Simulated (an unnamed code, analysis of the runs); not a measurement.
# A homologous series of junctions, from (CH2)2 chain with amine ends, between Au (111) faces with adatoms, part 5 of 5

Aim: the decay constant of the conductance with molecular length.

The experiment to be reproduced. Break junctions of alkanediamines with 2 to 8 carbons on gold gave a decay constant of 0.91 ± 0.03 per methylene group (Venkataraman et al., Nano Lett. (2006), arXiv:cond-mat/0603281).

unnamed code; DFT PBE, plane waves, PAW; relaxation of a junction, electrodes held but for their tips (the session's first sound run).

So far, conductance of the junction (G₀): step 3 (transmission between the leads, 86 atoms, molecule alkane …) 0.0115; step 6 (92 atoms, molecule alkane C4, amine ends, units 4) 0.00253; step 9 (98 atoms, molecule alkane C6, amine ends, units 6) 2.3e-5.

### Step 11. Relaxation of the scattering region, 104 atoms, molecule alkane C8, amine ends, units 8

This step: DFT PBE, plane waves, PAW; relaxation of a junction, electrodes held but for their tips (unnamed code).

System of this step: (CH2)8 chain with amine ends, between Au (111) faces with adatoms. The cell holds 104 atoms: 74 Au, 2 N, 8 C and 20 H. Its edges and angles: a = 8.825 Å, b = 8.825 Å, c = 33.390 Å, α = 90.0°, β = 90.0°, γ = 60.0°. Electrodes: Au (111) 3x3 face with an adatom; the apex atoms were set 12.111 Å apart; the free molecule is NCCCCCCCCN. Regions: lower lead, 37 atoms (37 Au); bridge, 30 atoms (2 N, 8 C and 20 H); upper lead, 37 atoms (37 Au). The structure is stacked along c, and the current runs across the ab planes.

The bridge and the electrodes' tips relax, while 72 atoms stay at the lead's spacing, so that the ends still repeat as a lead.

Contents of input.yaml:

```yaml
crystal:
  lattice:
    - [8.8246926292, 0.0, 0.0]
    - [4.4123463146, 7.6424079975, 0.0]
    - [0.0, 0.0, 33.3904096313]
  atoms:
    - { symbol: Au, position: [0.722222222, 0.722222222, 0.0] }
    - { symbol: Au, position: [0.722222222, 0.055555556, 0.0] }
    - { symbol: Au, position: [0.722222222, 0.388888889, 0.0] }
    - { symbol: Au, position: [0.055555556, 0.722222222, 0.0] }
    - { symbol: Au, position: [0.055555556, 0.055555556, 0.0] }
    - { symbol: Au, position: [0.055555556, 0.388888889, 0.0] }
    - { symbol: Au, position: [0.388888889, 0.722222222, 0.0] }
    - { symbol: Au, position: [0.388888889, 0.055555556, 0.0] }
    - { symbol: Au, position: [0.388888889, 0.388888889, 0.0] }
    - { symbol: Au, position: [0.833333333, 0.833333333, 0.071930148] }
    - { symbol: Au, position: [0.833333333, 0.166666667, 0.071930148] }
    - { symbol: Au, position: [0.833333333, 0.5, 0.071930148] }
    - { symbol: Au, position: [0.166666667, 0.833333333, 0.071930148] }
    - { symbol: Au, position: [0.166666667, 0.166666667, 0.071930148] }
    - { symbol: Au, position: [0.166666667, 0.5, 0.071930148] }
    - { symbol: Au, position: [0.5, 0.833333333, 0.071930148] }
    - { symbol: Au, position: [0.5, 0.166666667, 0.071930148] }
    - { symbol: Au, position: [0.5, 0.5, 0.071930148] }
    - { symbol: Au, position: [0.944444444, 0.944444444, 0.143860297] }
    - { symbol: Au, position: [0.944444444, 0.277777778, 0.143860297] }
    - { symbol: Au, position: [0.944444444, 0.611111111, 0.143860297] }
    - { symbol: Au, position: [0.277777778, 0.944444444, 0.143860297] }
    - { symbol: Au, position: [0.277777778, 0.277777778, 0.143860297] }
    - { symbol: Au, position: [0.277777778, 0.611111111, 0.143860297] }
    - { symbol: Au, position: [0.611111111, 0.944444444, 0.143860297] }
    - { symbol: Au, position: [0.611111111, 0.277777778, 0.143860297] }
    - { symbol: Au, position: [0.611111111, 0.611111111, 0.143860297] }
    - { symbol: Au, position: [0.055555556, 0.055555556, 0.215790445] }
    - { symbol: Au, position: [0.055555556, 0.388888889, 0.215790445] }
    - { symbol: Au, position: [0.055555556, 0.722222222, 0.215790445] }
[... 7 lines left out ...]
    - { symbol: "N", position: [0.340542924, 0.500847897, 0.334003263] }
    - { symbol: C, position: [0.379221757, 0.57807368, 0.368337551] }
    - { symbol: C, position: [0.27360189, 0.582442857, 0.405039683] }
    - { symbol: C, position: [0.313988334, 0.663459657, 0.44111723] }
    - { symbol: C, position: [0.208823945, 0.667270191, 0.477925603] }
    - { symbol: C, position: [0.232766334, 0.760604273, 0.513967255] }
    - { symbol: C, position: [0.418768817, 0.666172878, 0.531007467] }
    - { symbol: C, position: [0.430842987, 0.75664425, 0.569065296] }
    - { symbol: C, position: [0.616681734, 0.676531265, 0.585775593] }
    - { symbol: "N", position: [0.68383855, 0.497895063, 0.59992882] }
    - { symbol: H, position: [0.366594931, 0.377729012, 0.341081654] }
    - { symbol: H, position: [0.209947695, 0.570408082, 0.327872048] }
    - { symbol: H, position: [0.519594757, 0.501787058, 0.374764075] }
    - { symbol: H, position: [0.349294194, 0.710750988, 0.360503513] }
    - { symbol: H, position: [0.133259338, 0.658205433, 0.398258703] }
    - { symbol: H, position: [0.303637601, 0.44920373, 0.412558532] }
    - { symbol: H, position: [0.283260988, 0.796950293, 0.433730766] }
    - { symbol: H, position: [0.454383885, 0.587585475, 0.447593451] }
    - { symbol: H, position: [0.244591699, 0.533321404, 0.486354693] }
    - { symbol: H, position: [0.069304422, 0.735012209, 0.47020248] }
    - { symbol: H, position: [0.141001588, 0.770894491, 0.537421137] }
    - { symbol: H, position: [0.196389551, 0.894743491, 0.505564777] }
    - { symbol: H, position: [0.456789062, 0.530000021, 0.537523003] }
    - { symbol: H, position: [0.510991545, 0.664208109, 0.508761952] }
    - { symbol: H, position: [0.343535902, 0.753826167, 0.592086866] }
    - { symbol: H, position: [0.383538117, 0.894997211, 0.562450384] }
    - { symbol: H, position: [0.704912302, 0.678590641, 0.562974231] }
    - { symbol: H, position: [0.615984973, 0.756554026, 0.610933311] }
    - { symbol: H, position: [0.806464116, 0.451610358, 0.61126674] }
    - { symbol: H, position: [0.697284444, 0.418301585, 0.576466459] }
[... 29 lines left out ...]
    - { symbol: Au, position: [0.611111111, 0.944444444, 0.928069852] }
    - { symbol: Au, position: [0.611111111, 0.277777778, 0.928069852] }
    - { symbol: Au, position: [0.944444444, 0.611111111, 0.928069852] }
    - { symbol: Au, position: [0.944444444, 0.944444444, 0.928069852] }
    - { symbol: Au, position: [0.944444444, 0.277777778, 0.928069852] }
    - { symbol: Au, position: [0.277777778, 0.611111111, 0.928069852] }
    - { symbol: Au, position: [0.277777778, 0.944444444, 0.928069852] }
    - { symbol: Au, position: [0.277777778, 0.277777778, 0.928069852] }
kpoints:
  mp_grid: { grid: [2, 2, 1] }
scf:
  occupations: { method: fermi_dirac, width: 0.1 }
hamiltonian:
  xc: pbe
relax:
  constraints:
    - { sites: [0, 1, 2, 3, 4, 5, 6, 7, 8, 9, 10, 11, 12, 13, 14, 15, 16, 17, 18, 19, 20, 21, 22, 23, 24, 25, 26, 27, 28, 29, 30, 31, 32, 33, 34, 35, 68, 69, 70, 71, 72, 73, 74, 75, 76, 77, 78, 79, 80, 81, 82, 83, 84, 85, 86, 87, 88, 89, 90, 91, 92, 93, 94, 95, 96, 97, 98, 99, 100, 101, 102, 103] }
  f_tol: 0.05
  max_steps: 35
```

Launch:

```
$ dft run input.yaml --threads 16 --pin off --max-ram 61440MiB --backend cuda --events-out ev --progress --plain --runs-dir out --max-vram 78GiB
```

Numbers of over 12 decimals in the logs are rounded to 6 here.

Output:

```text
[...]
Crystal: 104 atoms, lattice volume = 2251.913 Å³
Basis set: ecut = 420 eV, 44037 PW (Γ), exchange–correlation on 120×120×450 points (8 copies of the dense FFT grid, shifted against one another)
Bands: 881, of which v1, the nominal top of the filled ones, is band 734 counted from 1 (733 counted from 0)
Symmetry: 1 space group operations
[...]
k-points: 4
[...]
- { symbol: Au, position: [0.277777778, 0.611111, 0.712279406] }
    - { symbol: Au, position: [0.277778, 0.944444, 0.712279406] }
    - { symbol: Au, position: [0.611111111, 0.277778, 0.712279406] }
    - { symbol: Au, position: [0.611111111, 0.611111, 0.712279406] }
    - { symbol: Au, position: [0.611111111, 0.944444, 0.712279406] }
    - { symbol: Au, position: [0.944444, 0.277778, 0.712279406] }
[...]
- { symbol: Au, position: [0.944444, 0.277778, 0.928069852] }
    - { symbol: Au, position: [0.277777778, 0.611111, 0.928069852] }
    - { symbol: Au, position: [0.277778, 0.944444, 0.928069852] }
    - { symbol: Au, position: [0.277777778, 0.277778, 0.928069852] }
```

Elapsed: 28 s, on 1 × NVIDIA GB200 with 16 threads of Arm Neoverse V2, shared host; peak memory 1.9 GiB.

Step by step:

| step | energy less that of the first step (eV) | largest force component (eV/Å) |
| --- | --- | --- |
| 1 | 0.0000 | 0.9791 |
| 2 | -0.1876 | 0.8225 |
| 3 | -0.2762 | 0.1778 |
| 4 | -0.2333 | 0.6815 |
| 5 | -0.2955 | 0.0329 |
| 6 | -0.3013 | 0.0493 |
| 7 | -0.3066 | 0.0460 |
| 8 | -0.3133 | 0.0837 |
| 9 | -0.3180 | 0.1380 |
| 10 | -0.3215 | 0.1269 |
| 11 | -0.3262 | 0.0952 |
| 12 | -0.3288 | 0.0800 |
| 13 | -0.3305 | 0.0671 |
| 14 | -0.3325 | 0.0397 |
| 15 | -0.3325 | 0.0398 |

Relaxation step 4 was tried and not accepted.

The atoms that moved most (Å):

| atom | dx | dy | dz | length |
| --- | --- | --- | --- | --- |
| H57 | 0.269 | 1.205 | -0.104 | 1.239 |
| H56 | -0.113 | 1.078 | -0.142 | 1.094 |
| C42 | 0.130 | 1.001 | -0.101 | 1.014 |
| H58 | 0.287 | 0.962 | -0.059 | 1.006 |
| H52 | 0.219 | 0.922 | -0.218 | 0.973 |
| H53 | -0.061 | 0.906 | -0.037 | 0.909 |
| H59 | 0.525 | 0.686 | -0.015 | 0.864 |
| C40 | 0.113 | 0.826 | -0.094 | 0.839 |

The largest force component on a free atom ends at 0.040 eV/Å, under the limit of 0.05. The apex atoms end 12.27 Å apart, and their nearest bridge atoms lie at 2.25 Å (Au–N) and 2.25 Å (Au–N).

### Step 12. Transmission between the leads, 104 atoms, molecule alkane C8, amine ends, units 8

This step: DFT PBE, plane waves, PAW; transmission of a junction between electrodes (unnamed code).

The transmission is computed for this geometry in the same way.

Contents of input.yaml:

```yaml
crystal:
  lattice:
    - [8.8246926292, 0.0, 0.0]
    - [4.4123463146, 7.6424079975, 0.0]
    - [0.0, 0.0, 33.3904096313]
  atoms:
    - { symbol: Au, position: [0.722222222, 0.722222222, 0.0] }
    - { symbol: Au, position: [0.722222222, 0.055555556, 0.0] }
    - { symbol: Au, position: [0.722222222, 0.388888889, 0.0] }
    - { symbol: Au, position: [0.055555556, 0.722222222, 0.0] }
    - { symbol: Au, position: [0.055555556, 0.055555556, 0.0] }
    - { symbol: Au, position: [0.055555556, 0.388888889, 0.0] }
    - { symbol: Au, position: [0.388888889, 0.722222222, 0.0] }
    - { symbol: Au, position: [0.388888889, 0.055555556, 0.0] }
    - { symbol: Au, position: [0.388888889, 0.388888889, 0.0] }
    - { symbol: Au, position: [0.833333333, 0.833333333, 0.071930148] }
    - { symbol: Au, position: [0.833333333, 0.166666667, 0.071930148] }
    - { symbol: Au, position: [0.833333333, 0.5, 0.071930148] }
    - { symbol: Au, position: [0.166666667, 0.833333333, 0.071930148] }
    - { symbol: Au, position: [0.166666667, 0.166666667, 0.071930148] }
    - { symbol: Au, position: [0.166666667, 0.5, 0.071930148] }
    - { symbol: Au, position: [0.5, 0.833333333, 0.071930148] }
    - { symbol: Au, position: [0.5, 0.166666667, 0.071930148] }
    - { symbol: Au, position: [0.5, 0.5, 0.071930148] }
    - { symbol: Au, position: [0.944444444, 0.944444444, 0.143860297] }
    - { symbol: Au, position: [0.944444444, 0.277777778, 0.143860297] }
    - { symbol: Au, position: [0.944444444, 0.611111111, 0.143860297] }
    - { symbol: Au, position: [0.277777778, 0.944444444, 0.143860297] }
    - { symbol: Au, position: [0.277777778, 0.277777778, 0.143860297] }
    - { symbol: Au, position: [0.277777778, 0.611111111, 0.143860297] }
    - { symbol: Au, position: [0.611111111, 0.944444444, 0.143860297] }
    - { symbol: Au, position: [0.611111111, 0.277777778, 0.143860297] }
    - { symbol: Au, position: [0.611111111, 0.611111111, 0.143860297] }
    - { symbol: Au, position: [0.055555556, 0.055555556, 0.215790445] }
    - { symbol: Au, position: [0.055555556, 0.388888889, 0.215790445] }
    - { symbol: Au, position: [0.055555556, 0.722222222, 0.215790445] }
[... 7 lines left out ...]
    - { symbol: "N", position: [0.3369581507, 0.5608413951, 0.333341578] }
    - { symbol: C, position: [0.3615293363, 0.6512444859, 0.3678835304] }
    - { symbol: C, position: [0.232424805, 0.690491963, 0.4022310709] }
    - { symbol: C, position: [0.2742860276, 0.7699360889, 0.438353894] }
    - { symbol: C, position: [0.1580232349, 0.7982216932, 0.4748877699] }
    - { symbol: C, position: [0.2105731288, 0.8625650539, 0.5122450594] }
    - { symbol: C, position: [0.3893541169, 0.728491145, 0.5294367288] }
    - { symbol: C, position: [0.4402941865, 0.7914315345, 0.5671250521] }
    - { symbol: C, position: [0.6254805039, 0.6657849986, 0.581743193] }
    - { symbol: "N", position: [0.6465110233, 0.4943891625, 0.5941641859] }
    - { symbol: H, position: [0.3392541878, 0.4488480618, 0.3423695737] }
    - { symbol: H, position: [0.2171892491, 0.6377395377, 0.3202742097] }
    - { symbol: H, position: [0.4964207949, 0.5684263998, 0.3786382692] }
    - { symbol: H, position: [0.3523970395, 0.7724399994, 0.3564996842] }
    - { symbol: H, position: [0.0977360207, 0.7788812514, 0.3917217147] }
    - { symbol: H, position: [0.2374744545, 0.5677886864, 0.4114411458] }
    - { symbol: H, position: [0.263281579, 0.8958357659, 0.4296905994] }
    - { symbol: H, position: [0.4126322467, 0.6829616106, 0.446480417] }
    - { symbol: H, position: [0.1612037757, 0.6744386874, 0.4821166658] }
    - { symbol: H, position: [0.0209347582, 0.89263848, 0.4670993726] }
    - { symbol: H, position: [0.1105587208, 0.8968269635, 0.5356407674] }
    - { symbol: H, position: [0.2109832689, 0.9845605032, 0.5051095114] }
    - { symbol: H, position: [0.3861196732, 0.6074247875, 0.5360008541] }
    - { symbol: H, position: [0.4918180908, 0.6940455237, 0.5066055033] }
    - { symbol: H, position: [0.3475801847, 0.8137497086, 0.5916334514] }
    - { symbol: H, position: [0.4313724133, 0.9184865478, 0.5611074139] }
    - { symbol: H, position: [0.7212249395, 0.6459992771, 0.5580761542] }
    - { symbol: H, position: [0.6559788492, 0.7203180244, 0.6080742217] }
    - { symbol: H, position: [0.770467939, 0.4143057924, 0.6048299941] }
    - { symbol: H, position: [0.629231018, 0.4315277719, 0.57039494] }
[... 29 lines left out ...]
    - { symbol: Au, position: [0.611111111, 0.944444444, 0.928069852] }
    - { symbol: Au, position: [0.611111111, 0.277777778, 0.928069852] }
    - { symbol: Au, position: [0.944444444, 0.611111111, 0.928069852] }
    - { symbol: Au, position: [0.944444444, 0.944444444, 0.928069852] }
    - { symbol: Au, position: [0.944444444, 0.277777778, 0.928069852] }
    - { symbol: Au, position: [0.277777778, 0.611111111, 0.928069852] }
    - { symbol: Au, position: [0.277777778, 0.944444444, 0.928069852] }
    - { symbol: Au, position: [0.277777778, 0.277777778, 0.928069852] }
kpoints:
  mp_grid: { grid: [4, 4, 1] }
scf:
  occupations: { method: fermi_dirac, width: 0.1 }
hamiltonian:
  xc: pbe
output:
  transmission: { leads: [[95, 0]], e_range: [-0.7, 0.7], de: 0.035, kmesh: [4, 4] }
  dos: { projected: true, e_range: [-5, 4] }
  write_potential: true
  write_density: true
  volumetric_format: npy
```

Output:

```text
[...]
Crystal: 104 atoms, lattice volume = 2251.913 Å³
Basis set: ecut = 420 eV, 44037 PW (Γ)
Bands: 881, of which v1, the nominal top of the filled ones, is band 734 counted from 1 (733 counted from 0)
Symmetry: 1 space group operations
[...]
k-points: 10 of 16 (time reversal used)
[...]
transmission: 459 of 510 steps passed
[...]
SCF converged after 9 iterations
[...]
--- Transmission ---
  basis      : 595 plane waves across, 51 finite elements along
  points     : 10, standing for a mesh of 4 x 4
  on the GPU : 10 of these points
[...]
filled         : 0.3 meV under the level at which it is neutral
    channels       : 7.687500e0 a spin
[...]
junction   : crystal 0 to crystal 0, -0.50 to 30.49 Å
    transmission   : 3.213324e-6 a spin
[...]
resistance     : 2.6778e3 Ω µm² beyond half of each lead's own
```

It took 4.5 min on 1 × NVIDIA GB200 with 16 threads; peak memory 19 GiB; 32 min of CPU time.

The transmission, one spin by energy, zero at the Fermi level:

| energy (eV) | transmission, one spin |
| --- | --- |
| -0.700 | 1.9e-6 |
| -0.665 | 2.0e-6 |
| -0.595 | 2.1e-6 |
| -0.560 | 2.2e-6 |
| -0.490 | 2.2e-6 |
| -0.455 | 2.2e-6 |
| -0.420 | 2.2e-6 |
| -0.350 | 2.3e-6 |
| -0.315 | 2.3e-6 |
| -0.280 | 2.4e-6 |
| -0.210 | 2.5e-6 |
| -0.175 | 2.6e-6 |
| -0.105 | 2.8e-6 |
| -0.070 | 2.9e-6 |
| -0.035 | 3.0e-6 |
| 0.000 | 3.2e-6 |
| 0.035 | 3.4e-6 |
| 0.070 | 3.7e-6 |
| 0.105 | 4.0e-6 |
| 0.175 | 5.2e-6 |
| 0.210 | 8.0e-6 |
| 0.280 | 4.3e-6 |
| 0.315 | 3.5e-6 |
| 0.350 | 3.2e-6 |
| 0.420 | 3.3e-6 |
| 0.455 | 3.5e-6 |
| 0.490 | 3.7e-6 |
| 0.560 | 4.3e-6 |
| 0.595 | 4.7e-6 |
| 0.665 | 5.6e-6 |
| 0.700 | 6.2e-6 |

The conductance is 3.3e-6 G₀. The conductance is 0.14 times that of the last run that gave one. This chain holds gauche bonds, so it is not the stretched conformer. The lead's Hamiltonian steps by 28.9 meV, which the program calls too much for a lead. The largest term of the program's error estimate is over 1000 %, from band edges of the leads and from resonances.

### Step 13. The series together

Times are for 1 × NVIDIA GB200 with 16 threads of Arm Neoverse V2, shared host. The runs compared:

| no. | molecule | units | transmission at the energy nearest the Fermi level, one spin | step of the lead's Hamiltonian (meV) | conductance of the junction (S/m²) | conductance of the junction (G₀) | added resistance times area (Ω um²) | time | memory (GiB) |
| --- | --- | --- | --- | --- | --- | --- | --- | --- | --- |
| 1 | alkane C2, amine ends | 2 | 0.01138 | 26.6 | 1.32e12 | 0.01146 | 0.7584 | 4.4 min | 18 |
| 2 | alkane C4, amine ends | 4 | 0.002508 | 28.7 | 2.91e11 | 0.002530 | 3.440 | 3.4 min | 18 |
| 3 | alkane C6, amine ends | 6 | 2.30e-5 | 26.7 | 2.66e9 | 2.32e-5 | 375.9 | 3.8 min | 19 |
| 4 | alkane C8, amine ends | 8 | 3.21e-6 | 28.9 | 3.73e8 | 3.25e-6 | 2678 | 4.5 min | 19 |

The runs together. The transmission by energy, zero at the Fermi level:

| energy (eV) | alkane C2, amine ends, 2 | alkane C4, amine ends, 4 | alkane C6, amine ends, 6 | alkane C8, amine ends, 8 |
| --- | --- | --- | --- | --- |
| -0.700 | 0.0103 | 0.00216 | 1.9e-5 | 1.9e-6 |
| -0.595 | 0.0126 | 0.00276 | 2.0e-5 | 2.1e-6 |
| -0.490 | 0.0180 | 0.00427 | 2.2e-5 | 2.2e-6 |
| -0.385 | 0.011 | 0.00244 | 1.9e-5 | 2.2e-6 |
| -0.315 | 0.0104 | 0.00224 | 1.9e-5 | 2.3e-6 |
| -0.210 | 0.0106 | 0.00228 | 2.0e-5 | 2.5e-6 |
| -0.105 | 0.0108 | 0.00236 | 2.1e-5 | 2.8e-6 |
| 0.000 | 0.0114 | 0.00251 | 2.3e-5 | 3.2e-6 |
| 0.105 | 0.0127 | 0.00288 | 2.6e-5 | 4.0e-6 |
| 0.210 | 0.0236 | 0.00591 | 3.6e-5 | 8.0e-6 |
| 0.315 | 0.00697 | 0.00149 | 2.2e-5 | 3.5e-6 |
| 0.385 | 0.00634 | 0.00130 | 2.1e-5 | 3.2e-6 |
| 0.490 | 0.00630 | 0.00129 | 2.1e-5 | 3.7e-6 |
| 0.595 | 0.00651 | 0.00133 | 2.2e-5 | 4.7e-6 |
| 0.700 | 0.00687 | 0.00140 | 2.4e-5 | 6.2e-6 |

### Step 14. Conductance and thermopower from T(E), 104 atoms

This step: Landauer integrals over the computed T(E), interpolated linearly between its energies (analysis of the runs above).

The thermopower is -13.2 μV/K. The Lorenz ratio is 1.04, where the Wiedemann-Franz law gives 1. These values rest on a semilocal level alignment and on the mesh across the current. Moving the level by up to 0.1 eV either way gives -24 to -8.9 μV/K.

### Step 15. Outcome

* conductance, (CH2)2 chain with amine ends: 0.0115 G₀ (one error term of 56 %, so a rough value at best)
* thermopower, (CH2)2 chain with amine ends: -5.92 μV/K (rough, as the conductance is)
* conductance, (CH2)4 chain with amine ends: 0.00253 G₀ (one error term of 187 %, so a rough value at best)
* thermopower, (CH2)4 chain with amine ends: -7.46 μV/K (rough, as the conductance is)
* conductance, (CH2)6 chain with amine ends: 2.3e-5 G₀ (one error term of 1598 %, so a rough value at best)
* thermopower, (CH2)6 chain with amine ends: -6.51 μV/K (rough, as the conductance is)
* conductance, (CH2)8 chain with amine ends: 3.3e-6 G₀ (one error term of 20787 %, so a rough value at best)
* thermopower, (CH2)8 chain with amine ends: -13.2 μV/K (rough, as the conductance is)
* decay constant a repeat unit, measured: 0.91 ± 0.03 (Venkataraman et al., Nano Lett. (2006), arXiv:cond-mat/0603281)

What this shows: Semilocal functionals put a molecule's frontier levels too near the Fermi level, so conductances off resonance usually come out too high. The mesh of 4 × 4 points across the current is coarse: where the lead's channel count steps, T(E) can show bumps that belong to the mesh. Transport is coherent and elastic here: the atoms are frozen, so scattering by vibrations plays no part. The (CH2)8 chain with amine ends is not all-trans: 2 backbone bonds are gauche, so it is another conformer than a stretched chain, and no decay constant is fitted. The free region is short: held atoms still bear up to 0.5 eV/Å after a relaxation. Spin-orbit coupling is left out, which matters for the bands of heavy atoms. In 4 runs the program finds the step of the lead's Hamiltonian too large, so longer leads may change the transmission. One term of the program's error estimate for a conductance, of a junction or of the perfect wire, exceeds 1000 % in this session.

[Logs are printed without paths, hosts, clocks, repeated set-up lines and the standing remarks that a program may print on its own settings, such as how far it seeks lower states.]

[Hosts, paths, dates, database ids (printed as entryN), source tags and the programs' standing remarks are cut or masked in the printed files.]
